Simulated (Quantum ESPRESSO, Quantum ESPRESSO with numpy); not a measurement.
## KI: Seebeck coefficient, 600 K against p-type doping, fitted and tested on a withheld row

System: KI, 1 K and 1 I in the cell, space group Fm-3m. Cell as run: a = 4.996, b = 4.996, c = 4.996 Å, angles 60.0, 60.0, 60.0°, 2 atoms. From the study “KI: band edges, effective masses and transport”.

Method: DFT LDA, scalar-relativistic, plane waves, PseudoDojo norm-conserving pseudopotentials (Quantum ESPRESSO 7.5). Settings shared by all rows: cutoff 72 Ry. The valence top is 3-fold degenerate, so holes have several branches whose masses depend on direction. Spin–orbit coupling, left out here, would split a branch off, which lowers the hole density of states and the p-type Seebeck coefficient. Semilocal functionals usually give gaps that are too small, and light masses that are too light along with them. Spin–orbit coupling is left out, which can shift and split bands of the heavier elements.

Mean of the diagonal.

The table, with one value held back:

| p-type doping (cm⁻³) | Seebeck coefficient, 600 K (μV/K) |
| --- | --- |
| 1.000e17 | 973.4 |
| 1.000e18 | 775.0 |
| 3.000e18 | ? |
| 1.000e19 | 576.7 |
| 3.000e19 | 482.4 |
| 1.000e20 | 379.7 |
| 3.000e20 | 288.2 |
| 1.000e21 | 194.7 |

**Question.** Fit the rows given and predict the Seebeck coefficient, 600 K at p-type doping = 3.000e18 cm⁻³.

**Law.** For a non-degenerate semiconductor the Seebeck coefficient moves by (k/e) ln 10 = 198 μV/K for each decade of carriers, a straight line in log10 n. Only rows with |S| over 200 μV/K (a picked bound, near the onset of degeneracy) and past any maximum of |S| are used. In symbols, S = c0 + c1 log10 n, with Seebeck coefficient, 600 K in μV/K.

**Fit.** Least squares on 6 rows: the means are 18.9923 for log10 n and 579.233 for the value; the sums about the means are Sxx = 8.40871 and Sxy = -1659.68. So c1 = Sxy/Sxx = -197.376 and c0 = 579.233 − c1 × 18.9923 = 4327.87.

| p-type doping (cm⁻³) | log10 n | computed | fit | computed − fit |
| --- | --- | --- | --- | --- |
| 1.000e17 | 17 | 973.4 | 972.48 | 0.92 |
| 1.000e18 | 18 | 775.0 | 775.10 | -0.10 |
| 1.000e19 | 19 | 576.7 | 577.73 | -1.03 |
| 3.000e19 | 19.477 | 482.4 | 483.58 | -1.18 |
| 1.000e20 | 20 | 379.7 | 380.35 | -0.65 |
| 3.000e20 | 20.477 | 288.2 | 286.20 | 2.00 |

The slope is -197 μV/K a decade, 99 % of the non-degenerate 198.

**Prediction.** At p-type doping = 3.000e18 cm⁻³, log10 n = 18.477, so the law predicts 680.95 μV/K. The computed value is 680.3 μV/K, 0.65 below the prediction (0.1 % of it). The row lies between fitted rows, so this is an interpolation. The miss is smaller than the rms residual of the fit, 1.13.

Measured cost of this study's runs, whether or not they are used above (Quantum ESPRESSO's pw.x, LDA, KI, 2 atoms, cutoff 72 Ry), all on 8 MPI ranks of Intel Xeon 6975P-C (Granite Rapids), shared host:

| run | k-mesh | dense mesh | wall time |
| --- | --- | --- | --- |
| SCF | 4×4×4 | – | 2.3 s |
| SCF | 6×6×6 | – | 4.1 s |
| states at fixed density | 16×16×16 | 16×16×16 | 25 s |
| bands at fixed density | – | – | 16 s |

Each time is that of one step. Some steps read the files of earlier runs, which need not all be listed here.

[Hosts, paths, dates, database ids (printed as entryN), source tags and the programs' standing remarks are cut or masked in the printed files.]
